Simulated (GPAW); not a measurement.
# TiSe2 (model structure) sheet: optical absorption

Wanted: the polarisability per area and the absorbance of a TiSe2 (model structure) sheet. The cell was made here by substitution or stacking, whether or not such a phase is known. The cell given below was relaxed beforehand with the unnamed code.

Calculated with GPAW 26.7.0; DFT, PBE, plane-wave PAW (GPAW data sets), scalar-relativistic, RPA, optical limit.

### 1. Set-up

The cell holds 3 atoms: 2 Se and 1 Ti. Its edges and angles: a = 3.537 Å, b = 3.537 Å, c = 19.415 Å, α = 90.0°, β = 90.0°, γ = 60.0°. All Te replaced by Se in a single layer of TiTe2. Vacuum lies along c.

### 2. Ground state

The self-consistent density comes first; it also tells whether there is a gap, which decides the occupations and the need for a Drude term.

This step: DFT, PBE, plane-wave PAW (GPAW data sets), scalar-relativistic, ground state (GPAW 26.7.0).

gs.py

```python
from ase import Atoms
from ase.dft.bandgap import bandgap
from gpaw import GPAW, PW, FermiDirac

atoms = Atoms(['Se', 'Se', 'Ti'],
              cell=[[3.53699601, 0.00000000, 0.00000000],
                    [1.76849801, 3.06312839, 0.00000000],
                    [0.00000000, 0.00000000, 19.41534880]],
              scaled_positions=[[1.00000000, 0.00000000, 0.57984641],
                                [0.66666667, 0.66666667, 0.42015359],
                                [0.33333333, 0.33333333, 0.50000000]],
              pbc=[True, True, False])
atoms.calc = GPAW(mode=PW(400), xc='PBE', kpts={'size': (7, 7, 1), 'gamma': True},
                  occupations=FermiDirac(0.05), maxiter=150, txt='gs.txt')
print('energy (eV)', atoms.get_potential_energy())
print('Fermi level (eV)', atoms.calc.get_fermi_level())
print('valence electrons', atoms.calc.get_number_of_electrons())
print('gap (eV)', bandgap(atoms.calc, output=None)[0])
print('direct gap (eV)', bandgap(atoms.calc, direct=True, output=None)[0])
atoms.calc.write('gs.gpw')
```

Command:

```
> OMP_NUM_THREADS=1 python gs.py
```

Numbers of over 12 decimals in the logs are rounded to 6 here.

What it wrote:

```text
__  _  _
 | _ |_)|_||  |
 |__||  | ||/\| - 26.7.0

Versions:
  Python: 3.12.14
  ASE:    3.29.0
  Numpy:  2.5.5
  Scipy:  1.18.1
  Libxc:  7.0.0

Input parameters:
  mode=PW(ecut=400.0),
  kpts=MonkhorstPack(size=(7, 7, 1), gamma=True),
  maxiter=150,
  occupations=Occupations(name='fermi-dirac', width=0.05, fixmagmom=False),
  xc=XC(name='PBE')

Diagonalizing LCAO Hamiltonian
Converting LCAO to pw mode

           Se

        Ti
             Se

Atoms  # Å, Bohr magnetons
|   | symbol |        x |        y |         z |    initial magnetic moments |
| 0 |     Se | 3.536996 | 0.000000 | 11.257920 | ( 0.0000,  0.0000,  0.0000) |
| 1 |     Se | 3.536996 | 2.042086 |  8.157428 | ( 0.0000,  0.0000,  0.0000) |
| 2 |     Ti | 1.768498 | 1.021043 |  9.707674 | ( 0.0000,  0.0000,  0.0000) |

Unit cell  # Å
| periodic |        x |        y |         z |   lengths |    angles |
|      yes | 3.536996 | 0.000000 |  0.000000 |  3.536996 | 90.000000 |
|      yes | 1.768498 | 3.063128 |  0.000000 |  3.536996 | 90.000000 |
|       no | 0.000000 | 0.000000 | 19.415349 | 19.415349 | 60.000000 |

Number of symmetries: 1
Symmetry operations  # r_c * U_cc + t_c -> r_c
|   | kind |            matrix            |
| 0 |  E   |  1, 0, 0,  0, 1, 0,  0, 0, 1 |

BZ-sampling:
  Number of BZ points: 49
  Number of IBZ points: 25

  Monkhorst-Pack size: [7, 7, 1]
  Monkhorst-Pack shift: [0, 0, 0]

K-points  # in reciprocal-cell coordinates
|     |                                coordinates |     weight |
|   0 | (  0.00000000,   0.00000000,   0.00000000) | 0.02040816 |
|   1 | (  0.00000000,   0.14285714,   0.00000000) | 0.04081633 |
|   2 | (  0.00000000,   0.28571429,   0.00000000) | 0.04081633 |
|   3 | (  0.00000000,   0.42857143,   0.00000000) | 0.04081633 |
|   4 | (  0.14285714,  -0.42857143,   0.00000000) | 0.04081633 |
|   5 | (  0.14285714,  -0.28571429,   0.00000000) | 0.04081633 |
|   6 | (  0.14285714,  -0.14285714,   0.00000000) | 0.04081633 |
|   7 | (  0.14285714,   0.00000000,   0.00000000) | 0.04081633 |
|   8 | (  0.14285714,   0.14285714,   0.00000000) | 0.04081633 |
|   9 | (  0.14285714,   0.28571429,   0.00000000) | 0.04081633 |
| ... |                                            |            |
|  24 | (  0.42857143,   0.42857143,   0.00000000) | 0.04081633 |

Plane wave coefficients: 3832
Cutoff: 400.0 eV

Spin-components: 1 (collinear spins)
Bands:           19
Projectors:      16
Spin-degeneracy: 2
Datatype:        complex128

Parallelization:
  kpt:    1
  domain: 1
  band:   1

Density:
  Valence electrons: 24.0
  Components: 1
  Grid points: [18 18 90]
  Charge: 0.0  # |e|

Potential:
  Grid points: [18 18 90]

species:
  Se:
    name:    Selenium
    id:
    Z:       34.0
    valence: 6
    core:    28
    charge:  0.0  # [|e|]
    compensation charges:
      type: gauss
      rc: 0.27  # [Å]
      lmax: 2
    cutoffs:
      filter: 1.77  # [Å]
      core: 2.67  # [Å]
    projectors
    | kind |    occ | energy [eV] | rcut [Å] |
    |   4s |  2.000 |     -17.277 |    0.847 |
    |   4p |  4.000 |      -6.512 |    1.005 |
    |    s |        |       9.935 |    0.847 |
    |    p |        |      20.699 |    1.005 |
    |    d |        |       0.000 |    0.847 |

    Using partial waves for Se as LCAO basis

  Ti:
    name:    Titanium
    id:
    Z:       22.0
    valence: 12
    core:    10
    charge:  0.0  # [|e|]
    compensation charges:
      type: gauss
      rc: 0.38  # [Å]
      lmax: 2
    cutoffs:
      filter: 2.23  # [Å]
      core: 1.02  # [Å]
    projectors
    | kind |    occ | energy [eV] | rcut [Å] |
    |   3s |  2.000 |     -62.623 |    1.270 |
    |   4s |  2.000 |      -4.466 |    1.270 |
    |   3p |  6.000 |     -38.862 |    1.058 |
    |   4p |  0.000 |      -1.466 |    1.058 |
    |   3d |  2.000 |      -4.258 |    1.058 |
    |    d |        |      22.953 |    1.058 |

    Using partial waves for Ti as LCAO basis

Reference energy: -155431.078543  # eV

eigensolver:
  PPCG
  Converge bands: occupied
  niter=2

density mixing:
  MSR1-Mixer
  Pratt-step length: 0.05
  Maximum mixing coefficient: 0.75
  Old densities: 10
  SVD Regularization: 0.005
  Good broyden scale: 1.0
  Trust region scale: 1.0
  Backstep threshold: 4.0
  History deletion threshold: 6.0
  Fourier metric: weight=20.0, sigma=0.015

occupation numbers:
  Fermi-Dirac:
    width: 0.0500  # eV

poisson solver:
  ecut: 3200.0  # eV

xc functional:
  name: PBE with 2 nearest neighbor stencil

convergence criteria:
- Maximum [total energy] change in last 3 cyles: 0.0005 eV / valence electron
- Maximum integral of absolute [dens]ity change: 0.0001 electrons / valence electron
- Maximum integral of absolute [eigenst]ate change: 4e-08 eV^2 / valence electron
maximum number of iterations: 150

SCF iterations
|iter     |      energy | eigst |  dens |
|iter:   1||  -17.357842 | -0.11 |       |
|iter:   2||  -17.211996 | -2.14 | -1.11 |
|iter:   3||  -16.953487 | -1.83 | -1.19 |
|iter:   4||  -16.928013 | -2.27 | -1.44 |
|iter:   5||  -16.936094 | -2.97 | -1.78 |
|iter:   6||  -16.932792c| -3.62 | -2.20 |
|iter:   7||  -16.932819c| -4.65 | -3.07 |
|iter:   8||  -16.932822c| -5.36 | -3.50 |
|iter:   9||  -16.932822c| -5.99 | -4.27c|
|iter:  10||  -16.932822c| -6.48 | -4.86c|
|iter:  11||  -16.932822c| -6.99 | -5.45c|
|iter:  12||  -16.932822c| -7.40c| -6.01c|

Converged in 12 steps
SCF loop duration: 31.820 s (2.652 s/step)
Energy contributions relative to reference atoms: (reference = -155431.078543)

Energy contributions:
  Kinetic:          22.250988
  Coulomb:         -23.929443
  Zero:             -0.039480
  External:          0.000000
  Xc:              -15.210714
  Entropy:          -0.008345
  Spinorbit:         0.000000
  ----------------------------
  Free energy:     -16.936995
  Extrapolated:    -16.932822

dipole moment: (-19.718342, -11.384390, 0.000143)  # |e|*Ang

Fermi level: -1.770
Eigenvalues  # (at kpt = [0.000, 0.000, 0.000])
| band index |      eig [eV] | occ [0-2] |
|          0 |       -59.397 |     2.000 |
|        ... |               |           |
|          2 |       -35.611 |     2.000 |
|          3 |       -35.611 |     2.000 |
|          4 |       -15.345 |     2.000 |
|          5 |       -14.429 |     2.000 |
|          6 |        -6.211 |     2.000 |
|          7 |        -3.910 |     2.000 |
|          8 |        -3.910 |     2.000 |
|          9 |        -3.151 |     2.000 |
|         10 |        -1.276 |     0.000 |
|         11 |        -1.276 |     0.000 |
|         12 |        -1.270 |     0.000 |
|         13 |        -1.270 |     0.000 |
|         14 |        -0.923 |     0.000 |
|         15 |         1.743 |     0.000 |
|         16 |         1.743 |     0.000 |
|         17 |         2.845 |     0.000 |
|         18 |         3.321 |     0.000 |

No gap
No difference between direct/indirect transitions
vacuum-level: 3.597  # V

--- standard output ---
energy (eV) -16.932822
Fermi level (eV) -1.769849
valence electrons 24.0
gap (eV) 0.0
direct gap (eV) 0.0
```

It took 33 s on 1 thread of Arm Neoverse V2, shared host; peak memory 0.21 GiB.

This step gave:

* energy: -16.93 eV
* Fermi energy: -1.770 eV
* electrons: 24

There are states at the Fermi level within the smearing, so the occupations stay smeared and the carriers get a Drude term.

### 3. Bands for the response

The response needs many more empty bands than the density does.

This step: DFT, PBE, plane-wave PAW (GPAW data sets), scalar-relativistic, bands at fixed density (GPAW 26.7.0).

nscf.py

```python
from ase.dft.bandgap import bandgap
from gpaw import GPAW, FermiDirac

calc = GPAW('gs.gpw').fixed_density(kpts={'size': (24, 24, 1), 'gamma': True}, nbands=37, convergence={'bands': 31},
                                    occupations=FermiDirac(0.05), txt='nscf.txt')
print('gap (eV)', bandgap(calc, output=None)[0])
print('direct gap (eV)', bandgap(calc, direct=True, output=None)[0])
calc.write('full.gpw', mode='all')
```

Command:

```
> OMP_NUM_THREADS=1 python nscf.py
```

What it wrote:

```text
Diagonalizing LCAO Hamiltonian
Converting LCAO to pw mode
convergence criteria:
- Maximum integral of absolute [eigenst]ate change: 4e-08 eV^2 / valence electron
maximum number of iterations: 150

SCF iterations
|iter     |      energy | eigst |  dens |
|iter:   1||             | +2.54 |       |
|iter:   2||             | +1.20 |       |
|iter:   3||             | +0.19 |       |
|iter:   4||             | -0.85 |       |
|iter:   5||             | -1.99 |       |
|iter:   6||             | -2.91 |       |
|iter:   7||             | -3.94 |       |
|iter:   8||             | -4.83 |       |
|iter:   9||             | -5.81 |       |
|iter:  10||             | -6.65 |       |
|iter:  11||             | -7.41c|       |
SCF steps: 11
  __  _  _
 | _ |_)|_||  |
 |__||  | ||/\| - 26.7.0

Versions:
  Python: 3.12.14
  ASE:    3.29.0
  Numpy:  2.5.5
  Scipy:  1.18.1
  Libxc:  7.0.0

Input parameters:
  mode=PW(ecut=400.0),
  convergence={'bands': 31},
  gpts=array([18, 18, 90]),
  kpts=MonkhorstPack(size=(24, 24, 1), gamma=True),
  maxiter=150,
  nbands=37,
  occupations=Occupations(name='fermi-dirac', width=0.05, fixmagmom=False),
  parallel={},
  xc=XC(name='PBE')

--- standard output ---
gap (eV) 0.0
direct gap (eV) 0.0
```

The job ended after 10 min (1 thread; peak memory 1.1 GiB).

### 4. Dielectric function, RPA

Transitions between filled and empty bands, summed over the zone, give the optical response, so mesh, band count and broadening shape it.

The induced potential is part of this response.

This step: DFT, PBE, plane-wave PAW (GPAW data sets), scalar-relativistic, RPA, optical limit (GPAW 26.7.0).

df.py

```python
from gpaw.response.df import DielectricFunction

df = DielectricFunction('full.gpw', frequencies={'type': 'nonlinear', 'domega0': 0.03, 'omega2': 8},
                        ecut=50,
                        eta=0.1,
                        nbands=31,
                        truncation='2D',
                        rate=0.2,
                        txt='df.txt')
for direction in ['x', 'z']:
    df.get_polarizability(xc='RPA', direction=direction, filename=f'df_{direction}.csv')
```

Command:

```
> OMP_NUM_THREADS=1 python df.py
```

What it wrote:

```text
Using integrator: PointIntegrator
NonLinearFrequencyDescriptor(from 0.000 to 70.925 eV, 507 points)
Nonperiodic BCs:  [False False  True]
Using integrator: PointIntegrator
NonLinearFrequencyDescriptor(from 0.000 to 70.925 eV, 507 points)
Nonperiodic BCs:  [False False  True]
Using integrator: PointIntegrator

Calculating chi0 body with:
    Ground state adapter containing:
    Number of spins: 1
    Number of kpoints: 576
    Number of irreducible kpoints: 290
    Number of completely occupied states: 10
    Number of partially occupied states: 14

    Linear response parametrization:
    q_c: [0.0, 0.0, 0.0]
    Number of frequency points: 507
    Planewave cutoff: 50.0
    Number of bands: 31
    Number of planewaves: 167
    Broadening (eta): 0.1

Integrating chi0 body.

Symmetries of q_c:
    Direct symmetries (Uq -> q): 1
    Indirect symmetries (TUq -> q): 1
In total 2 allowed symmetries.

290 groups of equivalent kpoints. 49.652778% reduction.

Integral kind: spectral function

Calculating chi0 optical extensions with:
    Ground state adapter containing:
    Number of spins: 1
    Number of kpoints: 576
    Number of irreducible kpoints: 290
    Number of completely occupied states: 10
    Number of partially occupied states: 14

    Linear response parametrization:
    Number of frequency points: 507
    Planewave cutoff: 50.0
    Number of bands: 31
    Number of planewaves: 167
    Broadening (eta): 0.1
Integrating chi0 head and wings.

Symmetries of q_c:
    Direct symmetries (Uq -> q): 1
    Indirect symmetries (TUq -> q): 1
In total 2 allowed symmetries.

290 groups of equivalent kpoints. 49.652778% reduction.

Integral kind: spectral function wings

Calculating drude chi0 with:
    Number of frequency points:507
    Plasma frequency decay rate: 0.2 eV

    Ground state adapter containing:
    Number of spins: 1
    Number of kpoints: 576
    Number of irreducible kpoints: 290
    Number of completely occupied states: 10
    Number of partially occupied states: 14

Symmetries of q_c:
    Direct symmetries (Uq -> q): 1
    Indirect symmetries (TUq -> q): 1
In total 2 allowed symmetries.

290 groups of equivalent kpoints. 49.652778% reduction.

Integral kind: intraband
Plasma frequency:
[[1.3-0.j 0. +0.j 0. +0.j]
 [0. +0.j 1.3-0.j 0. +0.j]
 [0. +0.j 0. +0.j 0. -0.j]]
```

Wall time 1.8 min (1 thread); peak memory 1 GiB.

Read-outs, printed or worked out from the files:

| Item | Value |
| --- | --- |
| strongest absorbance peak | 3.618 eV |
| peak absorbance | 13.35 % |

The absorbance of the free sheet, E ∥ x by photon energy; read off at these points:

photon energy (eV), absorbance of the free sheet, E ∥ x (%) and a bar from the least value:
```
    0.750        3.9 ##
    1.000        7.9 ##############
    1.250       11.8 ##########################
    1.314       12.5 ###########################
    1.500        6.7 ##########
    1.750        4.7 ####
    2.000        3.4 
    2.250        3.8 ##
    2.500        5.6 #######
    2.750        5.2 ######
    3.000        5.5 #######
    3.250        8.2 ###############
    3.500       12.0 ##########################
    3.636       13.3 ##############################
    3.750       12.0 ##########################
    4.000       10.3 #####################
    4.250       10.4 #####################
    4.500       11.0 #######################
    4.750       11.4 ########################
    5.000        9.2 ##################
    5.250        8.9 #################
    5.500        6.9 ###########
    5.750        5.2 ######
    6.000        4.4 ###
    6.250        4.2 ###
    6.500        3.2 
    6.750        3.3 
    7.000        4.3 ###
    7.250        6.0 ########
    7.438        7.4 ############
    7.500        7.3 ############
    7.750        6.3 #########
    8.000        7.7 #############
    8.250        8.3 ###############
    8.500        8.0 ##############
    8.750        9.2 ##################
    9.000        9.5 ###################
    9.250        9.8 ###################
    9.500       11.0 #######################
    9.549       11.0 #######################
    9.750       10.8 #######################
```

The Im polarisability per area has structure finer than the step of the table below, so its rows give means over 0.25 eV, whole bins alone (the curve runs from 0.619 to 9.96 eV). Peaks (eV: height): E ∥ x 1.144: 18.5, 3.594: 6.73; E ∥ z 6.021: 0.0871, 7.210: 0.0980, 7.788: 0.121.

Im polarisability per area against photon energy; means over each step:

| photon energy (eV) | E ∥ x (Å) | E ∥ z (Å) |
| --- | --- | --- |
| 0.75 | 9.39 | 4.2e-4 |
| 1.00 | 14.2 | 6.3e-4 |
| 1.25 | 17.2 | 9.1e-4 |
| 1.50 | 8.34 | 0.00122 |
| 1.75 | 4.47 | 0.00207 |
| 2.00 | 3.04 | 0.00347 |
| 2.25 | 2.86 | 0.00943 |
| 2.50 | 3.65 | 0.00956 |
| 2.75 | 3.24 | 0.00648 |
| 3.00 | 3.15 | 0.00539 |
| 3.25 | 4.23 | 0.00539 |
| 3.50 | 6.06 | 0.00704 |
| 3.75 | 5.84 | 0.00892 |
| 4.00 | 4.59 | 0.0100 |
| 4.25 | 4.31 | 0.0101 |
| 4.50 | 4.30 | 0.00932 |
| 4.75 | 4.14 | 0.00914 |
| 5.00 | 3.22 | 0.00993 |
| 5.25 | 2.88 | 0.0109 |
| 5.50 | 2.19 | 0.0146 |
| 5.75 | 1.52 | 0.0253 |
| 6.00 | 1.20 | 0.0737 |
| 6.25 | 1.08 | 0.0661 |
| 6.50 | 0.817 | 0.0556 |
| 6.75 | 0.804 | 0.0553 |
| 7.00 | 1.02 | 0.0777 |
| 7.25 | 1.39 | 0.0914 |
| 7.50 | 1.65 | 0.0781 |
| 7.75 | 1.42 | 0.110 |
| 8.00 | 1.61 | 0.104 |
| 8.25 | 1.71 | 0.0890 |
| 8.50 | 1.67 | 0.0766 |
| 8.75 | 1.81 | 0.0698 |
| 9.00 | 1.83 | 0.0648 |
| 9.25 | 1.86 | 0.0696 |
| 9.50 | 2.02 | 0.0904 |
| 9.75 | 1.96 | 0.126 |

Re polarisability per area against photon energy:

```
photon energy (eV)  E ∥ x (Å)  E ∥ z (Å)
              0.75       9.11      0.382
              1.00       10.9      0.383
              1.25      0.973      0.385
              1.50      -5.87      0.386
              1.75     -0.991      0.389
              2.00     -0.669      0.391
              2.25       1.36      0.395
              2.50       1.66      0.388
              2.75       1.53      0.390
              3.00       2.20      0.393
              3.25       2.95      0.397
              3.50       2.47      0.402
              3.75     -0.189      0.404
              4.00     -0.517      0.407
              4.25     -0.410      0.409
              4.50     -0.714      0.414
              4.75      -1.37      0.421
              5.00      -1.80      0.427
              5.25      -1.56      0.438
              5.50      -1.97      0.450
              5.75      -1.63      0.473
              6.00      -1.23      0.476
              6.25     -0.900      0.446
              6.50     -0.615      0.440
              6.75     -0.125      0.459
              7.00      0.185      0.474
              7.25      0.423      0.447
              7.50     0.0655      0.458
              7.75     0.0116      0.466
              8.00      0.236      0.430
              8.25      0.105      0.429
              8.50    0.00938      0.436
              8.75    -0.0626      0.448
              9.00     -0.109      0.467
              9.25     -0.161      0.490
              9.50     -0.330      0.521
              9.75     -0.637      0.518
```

### 5. Summary of results

- strongest absorbance peak: 3.62 eV
- peak absorbance: 13.3 %

**Reading.** At this level (PBE, RPA) the TiSe2 sheet is metallic or nearly so and absorbs 3.8 % of green light at normal incidence. In the base run the highest peak of the absorbance, the carriers’ rise at the lowest energies apart, is 13.3 % of normally incident light, at 3.62 eV (E ∥ x, up to 10 eV). The carriers' damping of 0.2 eV is typed, not computed; it shapes the response at the lowest energies. The run has no spin polarisation; magnetic order or correlation, untested here, could change the spectrum. The sum runs over mesh points, so small or evenly spaced maxima can still be ripples of the mesh. The curves end at 10 eV, about where the summed bands run out. GPAW gives the polarisability directly, with the Coulomb interaction cut off across the sheet. In this version of GPAW the matrix elements of the optical limit are incomplete, which can lower ε − 1 by up to a tenth where first-row anions or d states rule, and shift it by more in d metals. GPAW's carrier term has the form −ωp²/(ω + i·rate)², which damps like twice the rate and fails at low energy, so the curves leave the lowest energies out.

[Machine, clock and banner lines and Python warnings are left out of the logs.]

[Logs are printed without paths, hosts, clocks, repeated set-up lines and the standing remarks that a program may print on its own settings, such as how far it seeks lower states.]

[Hosts, paths, dates, database ids (printed as entryN), source tags and the programs' standing remarks are cut or masked in the printed files.]
